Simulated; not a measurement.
# Magnetic state of Gd2MgIrO6 from several starts

Wanted: the moments of Gd2MgIrO6 and the energy of each order that was tried.

Program: an electronic-structure code. Level of theory: PBEsol with U = 6 eV on Gd f and U = 2 eV on Ir d; plane-wave spin-polarised DFT, collinear, default PAW files, self-consistent single point. Results are calculated unless marked as measured.

## (1) The starting structure

It takes space group P2_1/c (No. 14, monoclinic). The conventional cell has a = 5.420 Å, b = 5.743 Å, c = 9.463 Å, α = 90.00°, β = 124.77°, γ = 90.00°. Nearest to Gd lie 8 O at 2.29 to 2.75 Å. Nearest to Mg lie 6 O at 2.06 to 2.10 Å. Nearest to Ir lie 6 O at 2.03 to 2.05 Å. O has 1 Ir at 2.05 Å and 1 Mg at 2.08 Å and 3 Gd at 2.33 to 2.73 Å nearest. O has 1 Ir at 2.03 Å and 1 Mg at 2.06 Å and 2 Gd at 2.29 to 2.36 Å nearest. Nearest to O lie 1 Ir at 2.05 Å and 1 Mg at 2.10 Å and 3 Gd at 2.34 to 2.75 Å. Farther neighbours and most contacts between anions are not listed.

## (2) Order 1, typed as ferro ++++++

The density is converged from the given moments; the state reached depends on that start.

All moments start parallel, the simplest order.

File input.yaml:

```yaml
crystal:
  lattice:
    - [5.419812, 0.0, 0.0]
    - [0.0, 5.742518, 0.0]
    - [-5.396819, 0.0, 7.772886]
  atoms:
    - { symbol: Gd, position: [0.73219, 0.931655, 0.251277], spin: 7.0 }
    - { symbol: Gd, position: [0.73219, 0.568345, 0.751277], spin: 7.0 }
    - { symbol: Gd, position: [0.26781, 0.068345, 0.748723], spin: 7.0 }
    - { symbol: Gd, position: [0.26781, 0.431655, 0.248723], spin: 7.0 }
    - { symbol: Mg, position: [0.0, 0.0, 0.0] }
    - { symbol: Mg, position: [0.0, 0.5, 0.5] }
    - { symbol: Ir, position: [0.5, 0.5, 0.0], spin: 1.0 }
    - { symbol: Ir, position: [0.5, 0.0, 0.5], spin: 1.0 }
    - { symbol: O, position: [0.248018, 0.695193, 0.055757] }
    - { symbol: O, position: [0.248018, 0.804807, 0.555757] }
    - { symbol: O, position: [0.751982, 0.304807, 0.944243] }
    - { symbol: O, position: [0.751982, 0.195193, 0.444243] }
    - { symbol: O, position: [0.859239, 0.539481, 0.24785] }
    - { symbol: O, position: [0.859239, 0.960519, 0.74785] }
    - { symbol: O, position: [0.140761, 0.460519, 0.75215] }
    - { symbol: O, position: [0.140761, 0.039481, 0.25215] }
    - { symbol: O, position: [0.370675, 0.199413, 0.05787] }
    - { symbol: O, position: [0.370675, 0.300587, 0.55787] }
    - { symbol: O, position: [0.629325, 0.800587, 0.94213] }
    - { symbol: O, position: [0.629325, 0.699413, 0.44213] }
magnetization:
  spin_polarized: true
kpoints:
  mp_grid: { grid: [6, 6, 4] }
hamiltonian:
  xc: pbesol
  hubbard:
    sites:
      - { species: Gd, l: f, u_eff: 6.0 }
      - { species: Ir, l: d, u_eff: 2.0 }
    projectors: ortho-atomic
scf:
  occupations: { method: fermi_dirac, width: 0.02 }
checkpoint:
  write: ground.run
  compress: false
  write_wavefunctions: false
  write_every: 100000
```

Started as:

```bash
$ dft run input.yaml --threads 32 --pin off --max-ram 92160MiB --backend cuda --events-out ev --progress --plain --runs-dir out --max-vram 78GiB
```

Numbers of over 12 decimals in the logs are rounded to 6 here.

What it wrote:

```text
Engine: dft, aarch64-unknown-linux-gnu
Pseudopotentials: kind: paw
Pseudopotential: Gd, paw, valence charge 18, recommended cutoff 420 eV (normal), Gd.paw
Pseudopotential: Mg, paw, valence charge 10, recommended cutoff 420 eV (normal), Mg.paw
Pseudopotential: Ir, paw, valence charge 17, recommended cutoff 420 eV (normal), Ir.paw
Pseudopotential: O, paw, valence charge 6, recommended cutoff 420 eV (normal), O.paw
Functional definition: PBEsol
  exchange = pbesol_x
  correlation = pbesol_c
concurrent solve slots: 28 of 32 are kept, ahead of what memory takes: no pass of the eigensolver takes more rounds on 28
[...]
Crystal: 20 atoms, lattice volume = 241.918 Å³
Basis set: ecut = 420 eV, 4733 PW (Γ)
Bands: 137, of which v1, the nominal top of the filled ones, is band 99 counted from 1 (98 counted from 0)
Symmetry: 4 space group operations
Space group: P21/c (ITA 14), of the structure as read, at distance tolerance 6.2e-5 Å
Magnetic group: BNS 14.75 (UNI 82), of the structure as read, at distance tolerance 6.2e-5 Å
k-points: 56 of 144
Non-local potential: Gd, projectors of the file, l = 0: 3, l = 1: 2, l = 2: 2, l = 3: 3
Non-local potential: Mg, projectors of the file, l = 0: 3, l = 1: 2, l = 2: 1
Non-local potential: Ir, projectors of the file, l = 0: 3, l = 1: 2, l = 2: 2, l = 3: 1
Non-local potential: O, projectors of the file, l = 0: 2, l = 1: 2, l = 2: 1
PAW form: soft (Blöchl's): semilocal exchange-correlation on the pseudo side does not see the compensation charge
PAW frozen core: Gd, regenerated for the run's functional, and the local potential with it (the file was generated under x = pbe(κ = 0.804, μ = 0.219515), c = pbe(β = 0.066725))
PAW frozen core: Mg, regenerated for the run's functional, and the local potential with it (the file was generated under x = pbe(κ = 0.804, μ = 0.219515), c = pbe(β = 0.066725))
PAW frozen core: Ir, regenerated for the run's functional, and the local potential with it (the file was generated under x = pbe(κ = 0.804, μ = 0.219515), c = pbe(β = 0.066725))
PAW frozen core: O, regenerated for the run's functional, and the local potential with it (the file was generated under x = pbe(κ = 0.804, μ = 0.219515), c = pbe(β = 0.066725))
PAW one-centre angular grid: Gd, 590 points (default); XC on 64 Gauss nodes
PAW one-centre angular grid: Mg, 110 points (default); XC on 64 Gauss nodes
PAW one-centre angular grid: Ir, 590 points (default); XC on 64 Gauss nodes
[...]
Initial density: superposition of atomic densities (chi_scale 0.1, normalization cell, long waves kept (reshape's long-wave potential 0.00 eV rms))
Starting moments: Σ|m| = 30 μB on 6 of 20 sites
Initial wavefunctions: pseudopotential atomic-orbital guess
[...]
Functional: x = pbesol(κ = 0.804, μ = 0.123457), c = pbesol(β = 0.046)
SCF iter   1: F=—  HF=-71084.237476 eV  |F-HF|=—  |Δ(HF+E_count)|=         —  Δρ=5.98e-2 (↑5.98e-2 ↓4.73e-2)  dr2=3.42e1  dr2_m=1.04e0  M=30.000 μB ∫|m|=30.193 μB  β_m=0.30  ethr=3.10e-3  ⟨swp⟩=6.0  Hψ=51457  notcnv=0  defer=506
Mixer restart at iter 1: flushing history
preconditioner: auto → Kerker (q_TF=auto, 2.639 Å⁻¹)  [metal: Δε(μ)=0.034 eV  Ē_g=12.800 eV  σ=0.020 eV  W_gap=0.39  n_scr=74 (ndim 8)  ℏωp=30.0 eV  f_vac=0.000  D(μ)=8.63/eV (n_scr^D=62)]
spin=Collinear: Kerker preconditioning applied to the charge; magnetization (m = ρ↑ − ρ↓) channel mixes plain (no charge-response kernel on spin).
SCF iter   2: F=—  HF=-71080.246820 eV  |F-HF|=—  |Δ(HF+E_count)|=    3.99e0  Δρ=3.85e-2 (↑3.85e-2 ↓3.34e-2)  dr2=1.18e1  dr2_m=8.03e-1  M=30.000 μB ∫|m|=30.152 μB  β_m=0.49  ethr=3.10e-3  ⟨swp⟩=3.2  Hψ=29446  notcnv=0  defer=2072
preconditioner: auto → Resta (q_TF=auto, 2.639 Å⁻¹)  ε∞=6.4  [insulator: Δε(μ)=0.078 eV  Ē_g=12.909 eV  σ=0.020 eV  W_gap=0.72  n_scr=74 (ndim 8)  ℏωp=30.0 eV  f_vac=0.000  D(μ)=2.62/eV (n_scr^D=10)  ε∞_Penn≈6.4]
spin=Collinear: Resta preconditioning applied to the charge; magnetization (m = ρ↑ − ρ↓) channel mixes plain (no charge-response kernel on spin).
SCF iter   3: F=—  HF=-71079.495971 eV  |F-HF|=—  |Δ(HF+E_count)|=   7.51e-1  Δρ=1.67e-2 (↑1.52e-2 ↓1.67e-2)  dr2=1.30e0  dr2_m=2.64e-1  M=30.000 μB ∫|m|=30.152 μB  β_m=0.60  ethr=3.10e-3  ⟨swp⟩=2.7  Hψ=25688  notcnv=0  defer=2072
[...]
SCF iter   5: F=—  HF=-71080.672673 eV  |F-HF|=—  |Δ(HF+E_count)|=         —  Δρ=1.21e-2 (↑1.90e-3 ↓1.21e-2)  dr2=1.34e-1  dr2_m=8.13e-2  M=30.000 μB ∫|m|=30.188 μB  β_m=1.00  ethr=5.89e-5  ⟨swp⟩=2.5  Hψ=28299  notcnv=0  defer=2120
Mixer restart at iter 5: flushing history
SCF iter   6: F=—  HF=-71080.543133 eV  |F-HF|=—  |Δ(HF+E_count)|=   1.30e-1  Δρ=1.90e-3 (↑1.67e-3 ↓1.90e-3)  dr2=2.39e-2  dr2_m=7.52e-4  M=30.000 μB ∫|m|=30.184 μB  β_m=0.68  ethr=2.53e-5  ⟨swp⟩=2.5  Hψ=28797  notcnv=0  defer=2120
[...]
SCF iter  64: F=-71080.578334 eV  HF=-71080.578334 eV  |F-HF|=7.25e-9  |Δ(HF+E_count)|=   9.04e-8  Δρ=2.32e-6 (↑2.32e-6 ↓1.64e-6)  dr2=2.88e-8  dr2_m=2.41e-9  M=26.000 μB ∫|m|=30.397 μB  ethr=5.05e-11  ⟨swp⟩=1.0  Hψ=42224  notcnv=0
SCF 1 converged in 64 iterations: F = -71080.578334 eV  dr2 = 2.88e-8
  greatest PAW one-centre occupation: 1.000 electrons in one spin orbital (limit 2), on the Mg atom at site 5 (counted from 0), in its partial waves of l = 0
concurrent solve slots: 28 of 32 are kept, ahead of what memory takes: no pass of the eigensolver takes more rounds on 28
[...]
Starting moments: Σ|m| = 30 μB on 6 of 20 sites; this step starts from the density that it was given
[...]
SCF iter   1: F=—  HF=-71080.265075 eV  |F-HF|=—  |Δ(HF+E_count)|=         —  Δρ=1.78e-2 (↑1.78e-2 ↓1.68e-6)  dr2=3.36e-1  dr2_m=1.76e-1  M=26.000 μB ∫|m|=30.411 μB  ethr=5.05e-7  ⟨swp⟩=2.0  Hψ=107068  notcnv=0
[...]
SCF iter   6: F=-71080.578334 eV  HF=-71080.578334 eV  |F-HF|=2.10e-8  |Δ(HF+E_count)|=  1.02e-10  Δρ=2.71e-6 (↑2.71e-6 ↓2.49e-6)  dr2=3.26e-8  dr2_m=5.86e-9  M=26.000 μB ∫|m|=30.397 μB  ethr=1.66e-11  ⟨swp⟩=1.8  Hψ=51497  notcnv=0
SCF 2 converged in 6 iterations: F = -71080.578334 eV  dr2 = 3.26e-8
an SCF from another whole filling of 2 corrected shells (4 electrons), with the run's symmetry operations kept, reached no lower state that the run goes on to. This is no proof of a minimum. Whole fillings of corrected shells: 1 of 1 tried, 0 with no close
concurrent solve slots: 28 of 32 are kept, ahead of what memory takes: no pass of the eigensolver takes more rounds on 28
[...]
iter 1 solved again at ethr=1.45e-11 eV; its pass at ethr=5.05e-7 eV (dr2=2.88e-8 eV) is discarded
[...]
SCF iter   4: F=-71080.578334 eV  HF=-71080.578334 eV  |F-HF|=7.28e-11  |Δ(HF+E_count)|=   2.59e-6  Δρ=1.71e-7 (↑1.71e-7 ↓1.57e-7)  dr2=1.52e-10  dr2_m=1.02e-11  M=26.000 μB ∫|m|=30.397 μB  ethr=5.05e-11  ⟨swp⟩=1.0  Hψ=31136  notcnv=0
an SCF along what the orbitals of the run's state read of its open shells (or to have them read: on a GPU, or by another smearing), with the run's symmetry operations kept, reached no lower state that the run goes on to. This is no proof of a minimum
[...]
Symmetry: 2 space group operations
k-points: 76 of 144
[...]
iter 1 solved again at ethr=1.45e-11 eV; its pass at ethr=5.05e-7 eV (dr2=2.88e-8 eV) is discarded
SCF iter   1: F=—  HF=-71080.578334 eV  |F-HF|=—  |Δ(HF+E_count)|=         —  Δρ=2.32e-6 (↑2.32e-6 ↓1.63e-6)  dr2=2.88e-8  dr2_m=2.41e-9  M=26.000 μB ∫|m|=30.397 μB  ethr=1.45e-11  ⟨swp⟩=1.0  Hψ=97316  notcnv=0
[...]
SCF iter   2: F=—  HF=-71080.578522 eV  |F-HF|=—  |Δ(HF+E_count)|=   1.88e-4  Δρ=4.71e-4 (↑4.71e-4 ↓2.68e-4)  dr2=2.10e-3  dr2_m=4.37e-5  M=26.000 μB ∫|m|=30.397 μB  ethr=5.05e-7  ⟨swp⟩=1.0  Hψ=70528  notcnv=0
SCF iter   3: F=—  HF=-71080.578326 eV  |F-HF|=—  |Δ(HF+E_count)|=   1.95e-4  Δρ=5.32e-5 (↑5.32e-5 ↓2.93e-5)  dr2=2.23e-5  dr2_m=1.47e-6  M=26.000 μB ∫|m|=30.397 μB  ethr=5.05e-7  ⟨swp⟩=1.0  Hψ=42256  notcnv=0
SCF iter   4: F=—  HF=-71080.578334 eV  |F-HF|=—  |Δ(HF+E_count)|=   7.25e-6  Δρ=2.61e-6 (↑2.61e-6 ↓1.97e-6)  dr2=4.36e-8  dr2_m=1.87e-9  M=26.000 μB ∫|m|=30.397 μB  ethr=5.05e-11  ⟨swp⟩=1.6  Hψ=46480  notcnv=0
SCF iter   5: F=-71080.578334 eV  HF=-71080.578334 eV  |F-HF|=1.75e-10  |Δ(HF+E_count)|=   2.94e-9  Δρ=1.67e-7 (↑1.33e-7 ↓1.67e-7)  dr2=2.22e-10  dr2_m=1.23e-11  M=26.000 μB ∫|m|=30.397 μB  ethr=2.55e-11  ⟨swp⟩=1.0  Hψ=46209  notcnv=0
an SCF along what the orbitals of the run's state read of its open shells (or to have them read: on a GPU, or by another smearing), with 2 of the crystal's symmetry operations given up (76 k-points in place of 56), reached no lower state that the run goes on to. This is no proof of a minimum
SCF converged after 64 iterations
Magnetization: 26.0000 μB (112.0000 up, 86.0000 down)
Absolute magnetization: 30.3987 μB (∫|ρ↑−ρ↓|, with the PAW one-centre terms)
Spin contamination: 2.0116 ħ² per cell (⟨S²⟩ above its minimum at these occupations)
Per-site moments (μB) at R_I (Å): [(6.854272, 0.946602), (6.854272, 0.946602), (6.854272, 0.946602), (6.854272, 0.946602), (-0.000238088, 0.850414), (-0.000238088, 0.850414), (-0.437380, 0.838727), (-0.437380, 0.838727), (-0.050676, 0.847566), (-0.050676, 0.847566), (-0.050676, 0.847566), (-0.050676, 0.847566), (-0.088386, 0.838727), (-0.088386, 0.838727), (-0.088386, 0.838727), (-0.0883861 [...]
Free energy (F): -71080.578334 eV
Harris-Foulkes:  -71080.578334 eV  (|F-HF|=7.25e-9)
Internal energy: -71080.577967 eV  (E = F + TS)
E sigma→0 (E₀):  -71080.578150 eV
Entropy (-TS):   -0.000366 eV (-0.018 meV/atom)
Fermi energy:    12.674912 eV
--- Per-component energies (eV) ---
  E_band       = -948.892940
  E_kinetic    = 5108.984410
  E_local      = -16453.601093  (includes V_loc(G=0)·N_el)
  E_nonlocal   = 2078.593835
  E_hartree    = 6291.488412
  E_xc         = -2396.644436
  E_vxc        = -2812.441553  (∫ρ·V_xc dr)
  E_hubbard    = 3.503275  (on-site DFT+U / exact-exchange correction)
  E_vhub       = -91.835960  (the Hubbard potential's part of the band-sum identity)
  E_paw        = -45946.732209  (= ΣΔE_a)
  E_vpaw       = -1361.595042  (= ΣTr[D̂ρ^β])
  E_aug_tail   = 0.029598  (compensation charges beyond the density's cutoff)
  E_ewald      = -19769.916192
  E_core_change = 3.716432  (= ΣΔE_core)
  E_smearing   = -0.000366  (= −TS)
  E_closure    = -0.000000  (closes the sum)
  Σ components = -71080.578334   (vs F -71080.578334, Δ=0.00e0)
Occupation matrices written to <dir>
```

Elapsed: 96 s, on 1 × NVIDIA GB200 with 32 threads of Arm Neoverse V2, shared host; peak memory 7.3 GiB; 25 min of CPU time.

Site moment by atom:

| atom | site moment (μB) |
| --- | --- |
| Gd1 | 6.85 |
| Gd2 | 6.85 |
| Gd3 | 6.85 |
| Gd4 | 6.85 |
| Mg5 | 0.00 |
| Mg6 | 0.00 |
| Ir7 | -0.44 |
| Ir8 | -0.44 |
| O9 | -0.05 |
| O10 | -0.05 |
| O11 | -0.05 |
| O12 | -0.05 |
| O13 | -0.09 |
| O14 | -0.09 |
| O15 | -0.09 |
| O16 | -0.09 |
| O17 | -0.09 |
| O18 | -0.09 |
| O19 | -0.09 |
| O20 | -0.09 |

The run ends ferrimagnetic, with moments up to 6.85 μB; some typed moments turned over.

(Part 1 of 3 ends here.)

[Logs and program files are shortened in this print: banners, set-up blocks, solver, clock and traceback lines can be left out without a mark of their own.]

[Logs are printed without paths, hosts, clocks, repeated set-up lines and the standing remarks that a program may print on its own settings, such as how far it seeks lower states.]

[Hosts, paths, dates, database ids (printed as entryN), source tags and the programs' standing remarks are cut or masked in the printed files.]

[Where a cell is said to come from a database of computed structures, the database is the Materials Project.]
